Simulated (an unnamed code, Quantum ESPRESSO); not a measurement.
# ScF3: band edges in two programs, part 2 of 4

Wanted: the same band-edge quantities of ScF3 from two programs at one cell.

Quantum ESPRESSO 7.5 and the unnamed code; DFT LDA, scalar-relativistic, plane waves, PseudoDojo norm-conserving pseudopotentials.

So far, gap on the ground-state mesh (eV): step 2 (ground state, Quantum ESPRESSO) 6.40.

### Step 3. Bands over the whole zone, Quantum ESPRESSO

Transport needs the bands over the whole zone. They are solved at fixed density on 14×14×14 points, with empty bands.

Contents of nscf.in:

```
&CONTROL
  verbosity = 'high'
  calculation = 'nscf'
  prefix      = 'x'
  outdir      = './tmp'
  pseudo_dir  = './pseudo'
/
&SYSTEM
  nbnd = 26
  ibrav       = 0
  nat         = 4
  ntyp        = 2
  ecutwfc     = 84.0
  occupations = 'fixed'
/
&ELECTRONS
  diago_full_acc = .true.
  diago_thr_init = 1.0d-9
  conv_thr         = 1.0d-12
  mixing_beta      = 0.7
  electron_maxstep = 100
/
ATOMIC_SPECIES
 Sc     44.9559  Sc.upf
 F      18.9984  F.upf
CELL_PARAMETERS angstrom
     3.970288020    0.000000000    0.000000000
     0.000000000    3.970288020    0.000000000
     0.000000000    0.000000000    3.970288020
ATOMIC_POSITIONS crystal
 Sc     0.000000000   0.000000000   0.000000000
 F      0.500000000   0.000000000   0.000000000
 F      0.000000000   0.500000000   0.000000000
 F      0.000000000   0.000000000   0.500000000
K_POINTS automatic
 14 14 14 0 0 0
```

Launch:

```bash
$ OMP_NUM_THREADS=1 mpirun -n 4 pw.x -nk 4 -in nscf.in > nscf.out
```

The log of the run:

```text
[banner, memory and clock lines left out]
Program PWSCF v.7.5

     Atomic positions and unit cell read from directory:
     ./tmp/x.save/

     Message from routine setup:
     using ibrav=0 with symmetry is DISCOURAGED, use correct ibrav instead

     G-vector sticks info

     bravais-lattice index     =            0
     lattice parameter (alat)  =       7.5028  a.u.
     unit-cell volume          =     422.3404 (a.u.)^3
     number of atoms/cell      =            4
     number of atomic types    =            2
     number of electrons       =        32.00
     number of Kohn-Sham states=           26
     kinetic-energy cutoff     =      84.0000  Ry
     charge density cutoff     =     336.0000  Ry
     Exchange-correlation= SLA  PW   NOGX NOGC
                           (   1   4   0   0   0   0   0)

     celldm(1)=   7.502757  celldm(2)=   0.000000  celldm(3)=   0.000000
     celldm(4)=   0.000000  celldm(5)=   0.000000  celldm(6)=   0.000000

     crystal axes: (cart. coord. in units of alat)
               a(1) = (   1.000000   0.000000   0.000000 )
               a(2) = (   0.000000   1.000000   0.000000 )
               a(3) = (   0.000000   0.000000   1.000000 )

     reciprocal axes: (cart. coord. in units 2 pi/alat)
               b(1) = (  1.000000  0.000000  0.000000 )
               b(2) = (  0.000000  1.000000  0.000000 )
               b(3) = (  0.000000  0.000000  1.000000 )

     PseudoPot. # 1 for Sc read from file:
     ./pseudo/Sc.upf
     Pseudo is Norm-conserving + core correction, Zval = 11.0
     Using radial grid of 1622 points,  6 beta functions with:
                l(1) =   0
                l(2) =   0
                l(3) =   1
                l(4) =   1
                l(5) =   2
                l(6) =   2

     PseudoPot. # 2 for F  read from file:
     ./pseudo/F.upf
     Pseudo is Norm-conserving + core correction, Zval =  7.0
     Using radial grid of  824 points,  5 beta functions with:
                l(1) =   0
                l(2) =   0
                l(3) =   1
                l(4) =   1
                l(5) =   2

     atomic species   valence    mass     pseudopotential
     Sc               11.00    44.95590     Sc( 1.00)
     F                 7.00    18.99840     F ( 1.00)

     48 Sym. Ops., with inversion, found

   Cartesian axes

     site n.     atom                  positions (alat units)
         1        Sc     tau(   1) = (   0.0000000   0.0000000   0.0000000  )
         2        F      tau(   2) = (   0.5000000   0.0000000   0.0000000  )
         3        F      tau(   3) = (   0.0000000   0.5000000   0.0000000  )
         4        F      tau(   4) = (   0.0000000   0.0000000   0.5000000  )

   Crystallographic axes

     site n.     atom                  positions (cryst. coord.)
         1        Sc     tau(   1) = (  0.0000000  0.0000000  0.0000000  )
         2        F      tau(   2) = (  0.5000000  0.0000000  0.0000000  )
         3        F      tau(   3) = (  0.0000000  0.5000000  0.0000000  )
         4        F      tau(   4) = (  0.0000000  0.0000000  0.5000000  )

     number of k points=   120
                       cart. coord. in units 2pi/alat
        k(    1) = (   0.0000000   0.0000000   0.0000000), wk =   0.0007289
        k(    2) = (   0.0000000   0.0000000   0.0714286), wk =   0.0043732
        k(    3) = (   0.0000000   0.0000000   0.1428571), wk =   0.0043732
        k(    4) = (   0.0000000   0.0000000   0.2142857), wk =   0.0043732
        k(    5) = (   0.0000000   0.0000000   0.2857143), wk =   0.0043732
        k(    6) = (   0.0000000   0.0000000   0.3571429), wk =   0.0043732
        [...]

                       cryst. coord.
        k(    1) = (   0.0000000   0.0000000   0.0000000), wk =   0.0007289
        k(    2) = (   0.0000000   0.0000000   0.0714286), wk =   0.0043732
        k(    3) = (   0.0000000   0.0000000   0.1428571), wk =   0.0043732
        k(    4) = (   0.0000000   0.0000000   0.2142857), wk =   0.0043732
        k(    5) = (   0.0000000   0.0000000   0.2857143), wk =   0.0043732
        k(    6) = (   0.0000000   0.0000000   0.3571429), wk =   0.0043732
        [...]

     Dense  grid:    43819 G-vectors     FFT dimensions: (  45,  45,  45)

     The potential is recalculated from file :
     ./tmp/x.save/charge-density

     Starting wfcs are   22 randomized atomic wfcs +    4 random wfcs

     Band Structure Calculation
     Davidson diagonalization with overlap

     Computing kpt #:     1  of    30 on this pool

     Computing kpt #:     2  of    30 on this pool

     Computing kpt #:     3  of    30 on this pool

     Computing kpt #:     4  of    30 on this pool

     Computing kpt #:     5  of    30 on this pool

     Computing kpt #:     6  of    30 on this pool

     Computing kpt #:     7  of    30 on this pool

     Computing kpt #:     8  of    30 on this pool

     Computing kpt #:     9  of    30 on this pool

     Computing kpt #:    10  of    30 on this pool

     Computing kpt #:    11  of    30 on this pool

     Computing kpt #:    12  of    30 on this pool

     Computing kpt #:    13  of    30 on this pool

     Computing kpt #:    14  of    30 on this pool

     Computing kpt #:    15  of    30 on this pool

     Computing kpt #:    16  of    30 on this pool

[...]
Computing kpt #:    23  of    30 on this pool

     Computing kpt #:    24  of    30 on this pool

     Computing kpt #:    25  of    30 on this pool

     Computing kpt #:    26  of    30 on this pool

     Computing kpt #:    27  of    30 on this pool

     Computing kpt #:    28  of    30 on this pool

     Computing kpt #:    29  of    30 on this pool

     Computing kpt #:    30  of    30 on this pool

     ethr =  1.00E-09,  avg # of iterations = 26.7

     End of band structure calculation

          k = 0.0000 0.0000 0.0000 (  5449 PWs)   bands (ev):

   -45.4953 -24.4964 -24.4964 -24.4964 -20.0173 -19.7374 -19.7374  -2.1131
    -2.1131  -2.1131  -0.9753  -0.9753  -0.9753  -0.9132  -0.9132  -0.9132
     6.0383   6.0383   6.0383   7.3778   7.9445   7.9445  15.7023  15.7023
    16.6953  16.6953

          k = 0.0000 0.0000 0.0714 (  5482 PWs)   bands (ev):

   -45.4950 -24.5255 -24.4962 -24.4962 -19.9985 -19.7371 -19.7028  -2.1655
    -2.1073  -2.1073  -0.9945  -0.9945  -0.9836  -0.9821  -0.9214  -0.9214
     6.0406   6.0869   6.0869   7.4497   7.9461   8.0442  15.2619  15.7544
    16.7130  16.7130

          k = 0.0000 0.0000 0.1429 (  5502 PWs)   bands (ev):

   -45.4942 -24.6043 -24.4954 -24.4954 -19.9648 -19.7362 -19.5885  -2.3279
    -2.0898  -2.0898  -1.1539  -1.0635  -1.0635  -1.0009  -0.9291  -0.9291
     6.0468   6.2227   6.2227   7.6479   7.9505   8.3226  14.4809  15.9044
    16.7680  16.7680

          k = 0.0000 0.0000 0.2143 (  5482 PWs)   bands (ev):

   -45.4930 -24.7115 -24.4943 -24.4943 -19.9414 -19.7350 -19.4023  -2.5976
    -2.0601  -2.0601  -1.3409  -1.1741  -1.1741  -1.0280  -0.9305  -0.9305
     6.0558   6.4181   6.4181   7.9419   7.9568   8.7157  13.6695  16.1327
    16.8669  16.8669

     [... levels at further points cut ...]
          k =-0.5000-0.5000-0.5000 (  5520 PWs)   bands (ev):

   -45.4773 -24.9880 -24.9880 -24.9880 -18.7954 -18.7954 -18.7954  -3.5407
    -3.4945  -3.4945  -2.7625  -2.7625  -2.7625  -0.3589  -0.3589  -0.3589
     7.7913   7.7913   7.7913  10.8572  10.8572  11.3076  14.8965  14.8965
    14.8965  14.9431

     highest occupied, lowest unoccupied level (ev):    -0.3589    6.0383

     XML data file, pseudopotentials, collected wavefunctions
```

This step gave:

```yaml
gap_on_the_band_mesh: 6.397 eV
```

### Step 4. Effective masses, Quantum ESPRESSO

Central differences along 13 directions give the curvature at each extremum. Two step lengths are used, which the caption names.

bands.in, as its differences from nscf.in of step 3:

```diff
@@ -2,3 +2,3 @@
   verbosity = 'high'
-  calculation = 'nscf'
+  calculation = 'bands'
   prefix      = 'x'
@@ -34,3 +34,12 @@
  F      0.000000000   0.000000000   0.500000000
-K_POINTS automatic
- 14 14 14 0 0 0
+K_POINTS crystal
+ 159
+   0.000000000  0.000000000  0.000000000 1
+   0.005055128  0.000000000  0.000000000 1
+   0.000000000  0.005055128  0.000000000 1
+   0.000000000  0.000000000  0.005055128 1
+   0.003574515  0.003574515  0.000000000 1
+   0.003574515 -0.003574515  0.000000000 1
+   0.003574515  0.000000000  0.003574515 1
+   0.003574515  0.000000000 -0.003574515 1
+      [... 151 more points cut here ...]
```

Launch:

```bash
$ OMP_NUM_THREADS=1 mpirun -n 4 pw.x -nk 4 -in bands.in > bands.out
```

The log of the run:

```text
[banner, memory and clock lines left out]
Program PWSCF v.7.5

     Atomic positions and unit cell read from directory:
     ./tmp/x.save/

     Message from routine setup:
     using ibrav=0 with symmetry is DISCOURAGED, use correct ibrav instead

     G-vector sticks info

     bravais-lattice index     =            0
     lattice parameter (alat)  =       7.5028  a.u.
     unit-cell volume          =     422.3404 (a.u.)^3
     number of atoms/cell      =            4
     number of atomic types    =            2
     number of electrons       =        32.00
     number of Kohn-Sham states=           26
     kinetic-energy cutoff     =      84.0000  Ry
     charge density cutoff     =     336.0000  Ry
     Exchange-correlation= SLA  PW   NOGX NOGC
                           (   1   4   0   0   0   0   0)

     celldm(1)=   7.502757  celldm(2)=   0.000000  celldm(3)=   0.000000
     celldm(4)=   0.000000  celldm(5)=   0.000000  celldm(6)=   0.000000

     crystal axes: (cart. coord. in units of alat)
               a(1) = (   1.000000   0.000000   0.000000 )
               a(2) = (   0.000000   1.000000   0.000000 )
               a(3) = (   0.000000   0.000000   1.000000 )

     reciprocal axes: (cart. coord. in units 2 pi/alat)
               b(1) = (  1.000000  0.000000  0.000000 )
               b(2) = (  0.000000  1.000000  0.000000 )
               b(3) = (  0.000000  0.000000  1.000000 )

     PseudoPot. # 1 for Sc read from file:
     ./pseudo/Sc.upf
     Pseudo is Norm-conserving + core correction, Zval = 11.0
     Using radial grid of 1622 points,  6 beta functions with:
                l(1) =   0
                l(2) =   0
                l(3) =   1
                l(4) =   1
                l(5) =   2
                l(6) =   2

     PseudoPot. # 2 for F  read from file:
     ./pseudo/F.upf
     Pseudo is Norm-conserving + core correction, Zval =  7.0
     Using radial grid of  824 points,  5 beta functions with:
                l(1) =   0
                l(2) =   0
                l(3) =   1
                l(4) =   1
                l(5) =   2

     atomic species   valence    mass     pseudopotential
     Sc               11.00    44.95590     Sc( 1.00)
     F                 7.00    18.99840     F ( 1.00)

     48 Sym. Ops., with inversion, found

   Cartesian axes

     site n.     atom                  positions (alat units)
         1        Sc     tau(   1) = (   0.0000000   0.0000000   0.0000000  )
         2        F      tau(   2) = (   0.5000000   0.0000000   0.0000000  )
         3        F      tau(   3) = (   0.0000000   0.5000000   0.0000000  )
         4        F      tau(   4) = (   0.0000000   0.0000000   0.5000000  )

   Crystallographic axes

     site n.     atom                  positions (cryst. coord.)
         1        Sc     tau(   1) = (  0.0000000  0.0000000  0.0000000  )
         2        F      tau(   2) = (  0.5000000  0.0000000  0.0000000  )
         3        F      tau(   3) = (  0.0000000  0.5000000  0.0000000  )
         4        F      tau(   4) = (  0.0000000  0.0000000  0.5000000  )

     number of k points=   159
                       cart. coord. in units 2pi/alat
        k(    1) = (   0.0000000   0.0000000   0.0000000), wk =   0.0125786
        k(    2) = (   0.0050551   0.0000000   0.0000000), wk =   0.0125786
        k(    3) = (   0.0000000   0.0050551   0.0000000), wk =   0.0125786
        k(    4) = (   0.0000000   0.0000000   0.0050551), wk =   0.0125786
        k(    5) = (   0.0035745   0.0035745   0.0000000), wk =   0.0125786
        k(    6) = (   0.0035745  -0.0035745   0.0000000), wk =   0.0125786
        [...]

                       cryst. coord.
        k(    1) = (   0.0000000   0.0000000   0.0000000), wk =   0.0125786
        k(    2) = (   0.0050551   0.0000000   0.0000000), wk =   0.0125786
        k(    3) = (   0.0000000   0.0050551   0.0000000), wk =   0.0125786
        k(    4) = (   0.0000000   0.0000000   0.0050551), wk =   0.0125786
        k(    5) = (   0.0035745   0.0035745   0.0000000), wk =   0.0125786
        k(    6) = (   0.0035745  -0.0035745   0.0000000), wk =   0.0125786
        [...]

     Dense  grid:    43819 G-vectors     FFT dimensions: (  45,  45,  45)

     The potential is recalculated from file :
     ./tmp/x.save/charge-density

     Starting wfcs are   22 randomized atomic wfcs +    4 random wfcs

     Band Structure Calculation
     Davidson diagonalization with overlap

     Computing kpt #:     1  of    40 on this pool

     Computing kpt #:     2  of    40 on this pool

     Computing kpt #:     3  of    40 on this pool

     Computing kpt #:     4  of    40 on this pool

     Computing kpt #:     5  of    40 on this pool

     Computing kpt #:     6  of    40 on this pool

     Computing kpt #:     7  of    40 on this pool

     Computing kpt #:     8  of    40 on this pool

     Computing kpt #:     9  of    40 on this pool

     Computing kpt #:    10  of    40 on this pool

     Computing kpt #:    11  of    40 on this pool

     Computing kpt #:    12  of    40 on this pool

     Computing kpt #:    13  of    40 on this pool

     Computing kpt #:    14  of    40 on this pool

     Computing kpt #:    15  of    40 on this pool

     Computing kpt #:    16  of    40 on this pool

[...]
Computing kpt #:    33  of    40 on this pool

     Computing kpt #:    34  of    40 on this pool

     Computing kpt #:    35  of    40 on this pool

     Computing kpt #:    36  of    40 on this pool

     Computing kpt #:    37  of    40 on this pool

     Computing kpt #:    38  of    40 on this pool

     Computing kpt #:    39  of    40 on this pool

     Computing kpt #:    40  of    40 on this pool

     ethr =  1.00E-09,  avg # of iterations = 30.1

     End of band structure calculation

          k = 0.0000 0.0000 0.0000 (  5449 PWs)   bands (ev):

   -45.4953 -24.4964 -24.4964 -24.4964 -20.0173 -19.7374 -19.7374  -2.1131
    -2.1131  -2.1131  -0.9753  -0.9753  -0.9753  -0.9132  -0.9132  -0.9132
     6.0383   6.0383   6.0383   7.3778   7.9445   7.9445  15.7023  15.7023
    16.6953  16.6953

          k = 0.0051 0.0000 0.0000 (  5449 PWs)   bands (ev):

   -45.4953 -24.4966 -24.4964 -24.4964 -20.0172 -19.7374 -19.7373  -2.1134
    -2.1131  -2.1131  -0.9754  -0.9754  -0.9753  -0.9136  -0.9132  -0.9132
     6.0384   6.0386   6.0386   7.3781   7.9445   7.9450  15.6994  15.7026
    16.6954  16.6954

          k = 0.0000 0.0051 0.0000 (  5449 PWs)   bands (ev):

   -45.4953 -24.4966 -24.4964 -24.4964 -20.0172 -19.7374 -19.7373  -2.1134
    -2.1131  -2.1131  -0.9754  -0.9754  -0.9753  -0.9136  -0.9132  -0.9132
     6.0384   6.0386   6.0386   7.3781   7.9445   7.9450  15.6994  15.7026
    16.6954  16.6954

          k = 0.0000 0.0000 0.0051 (  5449 PWs)   bands (ev):

   -45.4953 -24.4966 -24.4964 -24.4964 -20.0172 -19.7374 -19.7373  -2.1134
    -2.1131  -2.1131  -0.9754  -0.9754  -0.9753  -0.9136  -0.9132  -0.9132
     6.0384   6.0386   6.0386   7.3781   7.9445   7.9450  15.6994  15.7026
    16.6954  16.6954

     [... levels at further points cut ...]
          k = 0.0109-0.0109-0.0109 (  5461 PWs)   bands (ev):

   -45.4953 -24.4972 -24.4971 -24.4971 -20.0158 -19.7363 -19.7363  -2.1146
    -2.1138  -2.1138  -0.9771  -0.9771  -0.9746  -0.9166  -0.9148  -0.9148
     6.0406   6.0408   6.0408   7.3830   7.9481   7.9481  15.6843  15.6843
    16.6658  16.7173

     XML data file, pseudopotentials, collected wavefunctions
```

Numbers from this step:

```yaml
gap: 6.397 eV
least_direct_gap_at_the_extrema: 6.952 eV
```

Principal masses from central differences at 0.008 and 0.03 1/Å; none where several bands meet, where no mass tensor could be fitted or where the gap at the point is too small for a parabola; 0.04 and 0.08 1/Å away from Γ, extrapolated to zero step, since the plane-wave count jumps with k. Band extrema:

| band | point | k1 | k2 | k3 | valleys in the zone | degeneracy | E - E_VBM (eV) | direct gap there (eV) | m1 (m_e) | m2 (m_e) | m3 (m_e) | DOS mass of one valley (m_e) | conductivity mass (m_e) | non-parabolicity (1/eV) |
| --- | --- | --- | --- | --- | --- | --- | --- | --- | --- | --- | --- | --- | --- | --- |
| conduction | Γ | 0 | 0 | 0 | 1 | 3 | 6.397 | 6.952 | - | - | - | - | - | - |
| valence | R | -0.5 | -0.5 | -0.5 | 1 | 3 | 0 | 8.15 | - | - | - | - | - | - |
| valence | Γ | 0 | 0 | 0 | 1 | 3 | -0.5543 | 6.952 | - | - | - | - | - | - |

Cartesian directions of the cell. Directional masses, by row:

| band | point | branch from the edge | offset from the edge (eV) | m along 100 (m_e) | m along 010 (m_e) | m along 001 (m_e) | m along 110 (m_e) | m along 101 (m_e) | m along 011 (m_e) | m along 111 (m_e) |
| --- | --- | --- | --- | --- | --- | --- | --- | --- | --- | --- |
| conduction | Γ | 1 | 0 | 21.7 | 21.7 | 21.7 | 1.99 | 1.99 | 1.99 | 1.53 |
| conduction | Γ | 2 | 0 | 0.985 | 0.985 | 0.985 | 1.79 | 1.79 | 1.79 | 1.41 |
| conduction | Γ | 3 | 0 | 0.985 | 0.985 | 0.985 | 0.985 | 0.985 | 0.985 | 1.41 |
| valence | R | 1 | 0 | - | - | - | 5.87 | 5.87 | 5.87 | 4.44 |
| valence | R | 2 | 0 | 2.15 | 2.15 | 2.15 | 3.34 | 3.34 | 3.34 | 2.82 |
| valence | R | 3 | 0 | 2.15 | 2.15 | 2.15 | 2.15 | 2.15 | 2.15 | 2.82 |
| valence | Γ | 1 | 0 | 4.44 | 4.44 | 4.44 | 4.34 | 4.34 | 4.34 | 2.08 |
| valence | Γ | 2 | 0 | 4.44 | 4.44 | 4.44 | 1.63 | 1.63 | 1.63 | 2.08 |
| valence | Γ | 3 | 0 | 0.658 | 0.658 | 0.658 | 0.888 | 0.888 | 0.888 | 0.991 |

The refined gap is 6.397 eV, within a few meV of the value on the ground-state mesh. The valence top is threefold here, which spin–orbit coupling would split.

(Continued in part 3 of 4.)

[Launcher and loader lines and one remark on files are left out of these logs.]

[Logs are printed without paths, hosts, clocks, repeated set-up lines and the standing remarks that a program may print on its own settings, such as how far it seeks lower states.]

[Hosts, paths, dates, database ids (printed as entryN), source tags and the programs' standing remarks are cut or masked in the printed files.]
